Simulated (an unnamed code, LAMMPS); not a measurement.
**A ladder of settings on liquid dimethylformamide at 298 K (192 atoms)**

Aim: see how far forces, energy, pressure and gap of liquid dimethylformamide at 298 K (192 atoms) move when the settings change, and what each change costs. A setting counts as converged where the r.m.s. difference of forces stays under 1 % of the r.m.s. force.

Program: the unnamed code. Level of theory: Kohn-Sham DFT, PBE+D3(BJ), PAW (set soft_2), plane waves. Results are calculated unless marked as measured.

**1. The starting structure**

The cell holds 192 atoms: 48 C, 16 N, 16 O and 112 H. Cell: a = 12.716 Å, b = 12.716 Å, c = 12.716 Å, α = 90.0°, β = 90.0°, γ = 90.0°. 16 dimethylformamide placed at random, at 0.945 g/cm³; overlaps pushed apart, then 10 ps at 398 K with MMFF94 bonds, angles, torsions, charges and radii (Halgren, J. Comput. Chem. 17, 490 (1996)) in harmonic and 12-6 forms. Snapshot after 20 ps at 298 K and fixed volume. The starting density is a measured one.

Before any run, some limits are plain. The network of contacts between molecules at the start is that of the classical potential that made the cell, and needn't be the one that DFT or experiment would give. The Brillouin zone is sampled at Γ only, in a cell whose shortest periodic width is 13 Å.

**2. Making the structure**

A classical potential makes the cell.

This step: classical MD, MMFF94 bonds, angles, torsions, charges and radii (Halgren, J. Comput. Chem. 17, 490 (1996)) in harmonic and 12-6 forms (LAMMPS 22 Jul 2025 - Update 4).

Input file in.lmp:

```
# liquid dimethylformamide
units real
atom_style full
boundary p p p
bond_style harmonic
angle_style harmonic
dihedral_style opls
improper_style harmonic
special_bonds lj 0 0 0.5 coul 0 0 0.75
read_data data.lmp
neigh_modify delay 0 every 1 check yes one 4000
comm_modify cutoff 12.0
timestep 0.5
thermo_style custom step time temp pe press density
thermo_modify norm yes
# push overlapping molecules apart
pair_style soft 2.6
pair_coeff * * 0.0
variable a equal ramp(1,60)
fix ad all adapt 1 pair soft a * * v_a
velocity all create 398 65771 mom yes dist gaussian
fix lim all nve/limit 0.03
fix lan all langevin 398 398 50 65772 zero yes
thermo 1000
run 3000 post no
unfix ad
pair_style lj/cut/coul/long 9.0
pair_modify mix arithmetic tail yes
pair_coeff 1 1 0.0678 3.3680   # C
pair_coeff 2 2 0.0721 3.3270   # N
pair_coeff 3 3 0.0678 3.4070   # C
pair_coeff 4 4 0.0763 2.9870   # O
pair_coeff 5 5 0.0216 2.5400   # H
kspace_style pppm 1.0e-4
# [... 17 lines left out ...]
compute msd all msd com yes
thermo 5000
fix md all nvt temp 298 298 100
run 20000 post no
print "== T298: mean square displacement over the hold $(c_msd[4]:%.2f) A^2"
unfix md
uncompute msd
write_dump all custom T298.dump id type xs ys zs modify sort id
```

On the command line:

```bash
lmp -in in.lmp -log none -nocite
```

Numbers of over 12 decimals in the logs are rounded to 6 here.

The program printed:

```text
LAMMPS (22 Jul 2025 - Update 4)
Reading data file ...
  orthogonal box = (0 0 0) to (12.71558 12.71558 12.71558)
  192 atoms
  orthogonal box = (0 0 0) to (12.71558 12.71558 12.71558)
  176 bonds
  288 angles
  256 dihedrals
  16 impropers
   Step          Time           Temp          PotEng         Press         Density
         0   0              398            0.26645467    -359.42499      0.94460054
      1000   500            383.56401      1.3243277      13769.696      0.94460054
      2000   1000           385.88697      1.2668768      21719.722      0.94460054
      3000   1500           411.33515      1.4010419      14311.238      0.94460054
PPPM initialization ...
  G vector (1/distance) = 0.30161019
  grid = 8 8 8
  estimated relative force accuracy = 1.9224476e-05
   Step          Time           Temp          PotEng         Press         Density
      3000   1500           411.33515     -1.176627      -6241.0849      0.94460054
      3100   1550           411.33515     -2.6402833      3548.7295      0.94460054
      3200   1600           411.33515     -2.7154559      2856.2192      0.94460054
      3300   1650           411.33515     -2.7366238      2517.637       0.94460054
[... 2 lines left out ...]
  Energy initial, next-to-last, final =
     -1.17662702437293  -2.73655290975494  -2.73662378842816
  Force two-norm initial, final = 559.57254 6.9062865
  Iterations, force evaluations = 300 600
   Step          Time           Temp          PotEng         Press         Density
         0   0              398           -2.7366238      2348.8303      0.94460054
      1000   500            352.40736     -1.6080208      4935.5576      0.94460054
      2000   1000           404.80937     -1.7157966      2451.8514      0.94460054
   Step          Time           Temp          PotEng         Press         Density
      2000   1000           404.80937     -1.7157966      2451.8514      0.94460054
[... 5 lines left out ...]
   Step          Time           Temp          PotEng         Press         Density
[... 4 lines left out ...]
   Step          Time           Temp          PotEng         Press         Density
[... 2 lines left out ...]
     25000   24000          296.80038     -1.9563941      1251.4648      0.94460054
     30000   29000          297.00078     -1.8842047      3830.8803      0.94460054
     35000   34000          332.98482     -1.8404674      3020.8979      0.94460054
     37000   36000          294.46471     -1.8469128      5363.1117      0.94460054
== T298: mean square displacement over the hold 18.51 A^2
```

The input also reads data.lmp (atoms, bonds and types; not printed here).

**3. Plane-wave single point**

This run is the reference for what follows, at a cutoff of 420 eV.

Input file input.yaml:

```yaml
crystal:
  lattice:
    - [12.71558, 0.0, 0.0]
    - [0.0, 12.71558, 0.0]
    - [0.0, 0.0, 12.71558]
  atoms:
    - { symbol: C, position: [0.13667, 0.29032, 0.12974] }
    - { symbol: "N", position: [0.21428, 0.36696, 0.10254] }
    - { symbol: C, position: [0.18242, 0.46733, 0.06288] }
    - { symbol: C, position: [0.31294, 0.3566, 0.14516] }
    - { symbol: O, position: [0.33702, 0.27074, 0.18741] }
    - { symbol: H, position: [0.11563, 0.30525, 0.2126] }
    - { symbol: H, position: [0.06402, 0.301, 0.07804] }
    - { symbol: H, position: [0.16494, 0.2121, 0.12599] }
    - { symbol: H, position: [0.24176, 0.52712, 0.0653] }
    - { symbol: H, position: [0.16479, 0.45027, 0.98269] }
    - { symbol: H, position: [0.10524, 0.49375, 0.09491] }
    - { symbol: H, position: [0.36559, 0.42787, 0.12196] }
    - { symbol: C, position: [0.70237, 0.28059, 0.47818] }
    - { symbol: "N", position: [0.63316, 0.23677, 0.3957] }
    - { symbol: C, position: [0.63142, 0.30207, 0.30828] }
    - { symbol: C, position: [0.55844, 0.16429, 0.41304] }
    - { symbol: O, position: [0.53743, 0.11868, 0.49537] }
    - { symbol: H, position: [0.70857, 0.22118, 0.53716] }
    - { symbol: H, position: [0.78261, 0.29481, 0.44878] }
    - { symbol: H, position: [0.68241, 0.35789, 0.51159] }
    - { symbol: H, position: [0.58111, 0.26978, 0.24616] }
    - { symbol: H, position: [0.6137, 0.38072, 0.33938] }
    - { symbol: H, position: [0.71119, 0.30985, 0.2741] }
    - { symbol: H, position: [0.51527, 0.13934, 0.34246] }
    - { symbol: C, position: [0.41991, 0.85974, 0.75713] }
    - { symbol: "N", position: [0.40793, 0.91085, 0.66006] }
    - { symbol: C, position: [0.38547, 0.85534, 0.56536] }
    - { symbol: C, position: [0.39157, 0.01846, 0.65954] }
    - { symbol: O, position: [0.3925, 0.07963, 0.73442] }
    - { symbol: H, position: [0.378, 0.90199, 0.8238] }
    - { symbol: H, position: [0.38725, 0.78454, 0.75231] }
    - { symbol: H, position: [0.5026, 0.85144, 0.7676] }
    [... 154 atom lines left out ...]
    - { symbol: H, position: [0.26468, 0.90202, 0.01451] }
    - { symbol: H, position: [0.15547, 0.9902, 0.04158] }
    - { symbol: H, position: [0.15162, 0.14907, 0.93476] }
    - { symbol: H, position: [0.2742, 0.2221, 0.94513] }
    - { symbol: H, position: [0.25276, 0.12787, 0.83193] }
    - { symbol: H, position: [0.41563, 0.14461, 0.97781] }
kpoints:
  mp_grid: { grid: [1, 1, 1] }
hamiltonian:
  xc: pbe
  dispersion: d3bj
scf:
  occupations: { method: fixed }
output:
  forces: true
  stress: true
  populations: intrinsic
  dos:
    method: { smearing: { sigma: 0.1 } }
    de: 0.1
    projected: { site_lists: { C: [C], H: [H], "N": ["N"], O: [O] } }
  eigenvalues: true
  write_density: true
  write_potential: true
  volumetric_format: npy
```

On the command line:

```bash
dft run input.yaml --threads 4 --pin off --max-ram 8192MiB --backend cpu --events-out ev --progress --plain --runs-dir out
```

The program printed:

```text
Engine: dft, x86_64-unknown-linux-gnu
Pseudopotentials: kind: paw
Pseudopotential: C, paw, valence charge 4, recommended cutoff 420 eV (normal), C.paw
Pseudopotential: N, paw, valence charge 5, recommended cutoff 420 eV (normal), N.paw
Pseudopotential: O, paw, valence charge 6, recommended cutoff 420 eV (normal), O.paw
Pseudopotential: H, paw, valence charge 1, recommended cutoff 420 eV (normal), H.paw
[... 5 lines on functional and potentials left out ...]
Crystal: 192 atoms, lattice volume = 2055.931 Å³
Basis set: ecut = 420 eV, 40243 PW (Γ), exchange–correlation on 180×180×180 points (8 copies of the dense FFT grid, shifted against one another)
Bands: 432, of which v1, the nominal top of the filled ones, is band 240 counted from 1 (239 counted from 0)
Symmetry: 1 space group operations
Space group: P1 (ITA 1), of the structure as read, at distance tolerance 1.3e-4 Å
k-points: 1
[... 9 lines on functional and potentials left out ...]
Initial density: superposition of atomic densities (neutral atoms: chi_scale 0, normalization atom), corrected by the library's trained network
Initial wavefunctions: pseudopotential atomic-orbital guess
Functional: x = pbe(κ = 0.804, μ = 0.219515), c = pbe(β = 0.066725)
SCF iter   1: F=—  HF=-29062.773907 eV  |F-HF|=—  |Δ(HF+E_count)|=         —  Δρ=7.75e-3  dr2=1.07e0  ethr=1.77e-3  ⟨swp⟩=5.0  Hψ=1508  notcnv=0  defer=186
preconditioner: auto → Resta (q_TF=auto, 2.141 Å⁻¹)  ε∞=2.3  [insulator: Δε(μ)=4.356 eV  Ē_g=15.195 eV  n_scr=340 (ndim 8)  ℏωp=17.3 eV  f_vac=0.246  ε∞_Penn≈2.3]
SCF iter   2: F=—  HF=-29062.612940 eV  |F-HF|=—  |Δ(HF+E_count)|=   1.61e-1  Δρ=4.03e-3  dr2=2.34e-1  ethr=2.23e-4  ⟨swp⟩=2.0  Hψ=743  notcnv=0  defer=187
SCF iter   3: F=—  HF=-29062.600100 eV  |F-HF|=—  |Δ(HF+E_count)|=   1.28e-2  Δρ=1.86e-3  dr2=7.17e-2  ethr=4.88e-5  ⟨swp⟩=3.0  Hψ=491  notcnv=0  defer=190
SCF iter   4: F=—  HF=-29062.604824 eV  |F-HF|=—  |Δ(HF+E_count)|=   4.72e-3  Δρ=7.44e-4  dr2=1.38e-2  ethr=1.49e-5  ⟨swp⟩=4.0  Hψ=462  notcnv=0  defer=190
SCF iter   5: F=—  HF=-29062.604388 eV  |F-HF|=—  |Δ(HF+E_count)|=   4.36e-4  Δρ=2.06e-4  dr2=1.38e-3  ethr=2.88e-6  ⟨swp⟩=4.0  Hψ=474  notcnv=0  defer=190
SCF iter   6: F=—  HF=-29062.604598 eV  |F-HF|=—  |Δ(HF+E_count)|=   2.10e-4  Δρ=1.16e-4  dr2=3.26e-4  ethr=2.87e-7  ⟨swp⟩=3.0  Hψ=747  notcnv=0  defer=190
SCF iter   7: F=—  HF=-29062.604551 eV  |F-HF|=—  |Δ(HF+E_count)|=   4.69e-5  Δρ=5.77e-5  dr2=6.96e-5  ethr=6.79e-8  ⟨swp⟩=2.0  Hψ=492  notcnv=0  defer=188
SCF iter   8: F=—  HF=-29062.604912 eV  |F-HF|=—  |Δ(HF+E_count)|=   3.61e-4  Δρ=1.42e-5  dr2=3.97e-6  ethr=1.45e-8  ⟨swp⟩=2.0  Hψ=658  notcnv=0  defer=186
SCF iter   9: F=—  HF=-29062.604912 eV  |F-HF|=—  |Δ(HF+E_count)|=   2.91e-7  Δρ=6.22e-6  dr2=8.54e-7  ethr=8.27e-10  ⟨swp⟩=2.0  Hψ=481  notcnv=0  defer=187
SCF iter  10: F=—  HF=-29062.604912 eV  |F-HF|=—  |Δ(HF+E_count)|=   1.21e-7  Δρ=3.49e-6  dr2=2.62e-7  ethr=1.78e-10  ⟨swp⟩=2.0  Hψ=490  notcnv=0  defer=187
SCF iter  11: F=-29062.604912 eV  HF=-29062.604912 eV  |F-HF|=1.26e-8  |Δ(HF+E_count)|=   5.66e-8  Δρ=1.16e-6  dr2=2.74e-8  ethr=2.08e-11  ⟨swp⟩=21.0  Hψ=4182  notcnv=0
SCF 1 converged in 11 iterations: F = -29062.604912 eV  dr2 = 2.74e-8
  greatest PAW one-centre occupation: 0.880 electrons in one spin orbital (limit 2), on the O atom at site 148 (counted from 0), in its partial waves of l = 0
WARN: The input density's exchange-correlation potential varies sharply where the density is thin. Do not read a vacuum level from v_tot or v_xc, or from such a field of the output density. On a cell that repeats whose density bears no net charge and no dipole along the vacuum's axis use v_es (v_loc + v_h of the components); [...]
SCF converged after 11 iterations
Free energy (F): -29062.604912 eV
Harris-Foulkes:  -29062.604912 eV  (|F-HF|=1.26e-8)
Internal energy: -29062.604912 eV  (E = F + TS)
E sigma→0 (E₀):  -29062.604912 eV
Fermi energy:    -0.827811 eV
--- Per-component energies (eV) ---
  E_band       = -4014.267377
  E_kinetic    = 10879.465142
  E_local      = -36595.554733  (includes V_loc(G=0)·N_el)
  E_nonlocal   = 3007.885683
  E_hartree    = 13426.390127
  E_xc         = -5437.208475
  E_vxc        = -6854.112034  (∫ρ·V_xc dr)
  E_paw        = -9416.367837  (= ΣΔE_a)
  E_vpaw       = -1304.613817  (= ΣTr[D̂ρ^β])
  E_aug_tail   = -0.114020  (compensation charges beyond the density's cutoff)
  E_ewald      = -4918.215755
  E_disp       = -8.885044  (pairwise vdW)
  E_smearing   = -0.000000  (= −TS)
  E_closure    = 0.000000  (closes the sum)
  Σ components = -29062.604912   (vs F -29062.604912, Δ=0.00e0)
--- Forces (eV/Å), atoms counted from 1 ---
  atom   1  C     -2.04647415     1.31329689    -0.05477728
  atom   2  N      1.74618047     0.62428757     0.98774546
  atom   3  C     -1.66042662    -0.50878219    -0.58592251
  atom   4  C     -0.05776964    -1.13774300    -0.80571642
  atom   5  O      0.59397258     1.97848407    -0.18612945
  atom   6  H     -0.41153686    -0.22060428    -0.00080875
  atom   7  H      1.04370589    -0.25646473     0.70758371
  atom   8  H      0.52962378    -1.05152933    -0.30969305
  atom   9  H      0.48849081     0.37769576     0.44114906
  atom  10  H     -0.34930540     0.33882788    -1.51360369
  atom  11  H      0.65865720     0.06022156     0.35954265
  atom  12  H     -0.51661330    -1.31806669     0.78734522
  atom  13  C      0.22447365    -0.46618115    -0.11665974
  atom  14  N      0.95531950     0.18980398     2.00560382
[...]
atom 191  H     -0.21177327     0.36057274     0.76697068
  atom 192  H     -0.03434023    -0.18847884     0.01620683
  max |Σ_I F_I| component: 5.29e-5 eV/Å
--- Stress (GPa, compression-positive) ---
        1.116154      -0.338049       0.195014
       -0.338050       2.005876      -0.459558
        0.195013      -0.459559       2.983703
  P = ⅓ Tr σ = 2.0352 GPa (20.352 kbar)
--- Band table (eV) ---
  k-point 0: bands = ["-21.8934", "-21.8672", "-21.8227", "-21.4813", [... 416 levels ...], "10.6875", "10.7426", "10.7671", "10.8023", "10.8176", "10.8229", "10.8899", "10.9392", "11.0074", "11.0127", "11.0679", "11.0831"]
--- intrinsic populations: 192 sites ---
  site symbol       q [e]
     0      C      4.4153
     1      N      5.1278
     2      C      4.4215
[...]
191      H      0.8581
  spilling = -0.000000 (of n_electrons = 480.000000)
```

Run time: 14 s. Hardware: 4 threads of AMD EPYC 9R45, shared host; peak memory 2.8 GiB.

The program notes that the exchange-correlation potential is rough where the density is thin.

Numbers from this run:

| Quantity | Value |
| --- | --- |
| free energy | -29062.6049 eV |
| free energy per atom | -151.3677 eV/atom |
| SCF cycles | 11 |
| pressure | 2.035 GPa |
| r.m.s. force component | 0.9355 eV/Å |
| longest force | 4.934 eV/Å |
| Fermi energy | -0.8278 eV |
| gap (highest filled to lowest empty level) | 4.18 eV |

The r.m.s. force component of 0.94 eV/Å and the pressure of 2.0 GPa set the scale for the differences below.

**4. Cutoff 350 eV**

A lower cutoff means fewer plane waves; the question is what that does to the forces. It goes from 420 to 350 eV.

input.yaml, the sections that differ from step 3:

```yaml
output:
  forces: true
  stress: true
  populations: true
  dos:
    method: { smearing: { sigma: 0.15 } }
    de: 0.1
    projected: { site_lists: { C: [C], H: [H], "N": ["N"], O: [O] } }
  eigenvalues: true
basis:
  ecutwfc: "350 eV"
# crystal, kpoints, hamiltonian, scf: as in step 3
```

The program printed:

```text
Warning: basis.ecutwfc = 350 eV is below the records' recommended 420 eV, and the density's cutoff is lower with it unless basis.ecutrho_ratio is high enough to keep the records' density cutoff: compare with a run at a higher cutoff
[...]
Crystal: 192 atoms, lattice volume = 2055.931 Å³
Basis set: ecut = 350 eV, 30647 PW (Γ), exchange–correlation on 160×160×160 points (8 copies of the dense FFT grid, shifted against one another)
Bands: 432, of which v1, the nominal top of the filled ones, is band 240 counted from 1 (239 counted from 0)
Symmetry: 1 space group operations
[...]
k-points: 1
[...]
SCF iter   1: F=—  HF=-29058.010577 eV  |F-HF|=—  |Δ(HF+E_count)|=         —  Δρ=7.73e-3  dr2=9.97e-1  ethr=1.77e-3  ⟨swp⟩=5.0  Hψ=1508  notcnv=0  defer=186
[...]
SCF iter  10: F=—  HF=-29057.910689 eV  |F-HF|=—  |Δ(HF+E_count)|=   1.23e-7  Δρ=3.30e-6  dr2=2.29e-7  ethr=1.32e-10  ⟨swp⟩=2.0  Hψ=490  notcnv=0  defer=187
SCF iter  11: F=-29057.910689 eV  HF=-29057.910689 eV  |F-HF|=1.26e-8  |Δ(HF+E_count)|=   5.38e-8  Δρ=1.10e-6  dr2=2.44e-8  ethr=2.08e-11  ⟨swp⟩=17.0  Hψ=3103  notcnv=0
SCF 1 converged in 11 iterations: F = -29057.910689 eV  dr2 = 2.44e-8
[...]
SCF converged after 11 iterations
Free energy (F): -29057.910689 eV
[...]
Internal energy: -29057.910689 eV  (E = F + TS)
E sigma→0 (E₀):  -29057.910689 eV
Fermi energy:    -0.824970 eV
[...]
Σ components = -29057.910689   (vs F -29057.910689, Δ=0.00e0)
--- Forces (eV/Å), atoms counted from 1 ---
  atom   1  C     -2.02723037     1.32867296    -0.06473954
  atom   2  N      1.72874983     0.62560754     0.97116840
  atom   3  C     -1.64775303    -0.53336128    -0.56643300
  atom   4  C     -0.06288025    -1.10680719    -0.80983257
[...]
atom 192  H     -0.02170344    -0.14833089     0.00751251
  max |Σ_I F_I| component: 4.99e-5 eV/Å
--- Stress (GPa, compression-positive) ---
        1.300714      -0.334589       0.191369
       -0.334589       2.190076      -0.466940
        0.191369      -0.466940       3.164738
  P = ⅓ Tr σ = 2.2185 GPa (22.185 kbar)
--- Band table (eV) ---
[...]
--- Löwdin populations: 192 sites ---
  site symbol       q [e]
     0      C      4.3437
     1      N      5.0731
     2      C      4.3489
[...]
191      H      0.8377
  spilling = 0.014158 (of n_electrons = 480.000000)
```

The job ended after 11 s (4 threads; peak memory 2.2 GiB; 42 s of CPU time).

The program notes that the cutoff lies under the one recommended for these potentials.

Forces differ from the reference by 23 meV/Å r.m.s., 2.4 % of their size, over a tolerance of 1 %; the energy by +24 meV/atom and the pressure by +0.18 GPa.

[end of part 1 of 4]

[Logs are printed without paths, hosts, clocks, repeated set-up lines and the standing remarks that a program may print on its own settings, such as how far it seeks lower states.]

[Hosts, paths, dates, database ids (printed as entryN), source tags and the programs' standing remarks are cut or masked in the printed files.]

[The MMFF94 radii named for the starting cell were scaled by 0.96; in molecules described by MMFF94, hydrogen bound to N, O or S took a small fixed 12-6 site in their place.]
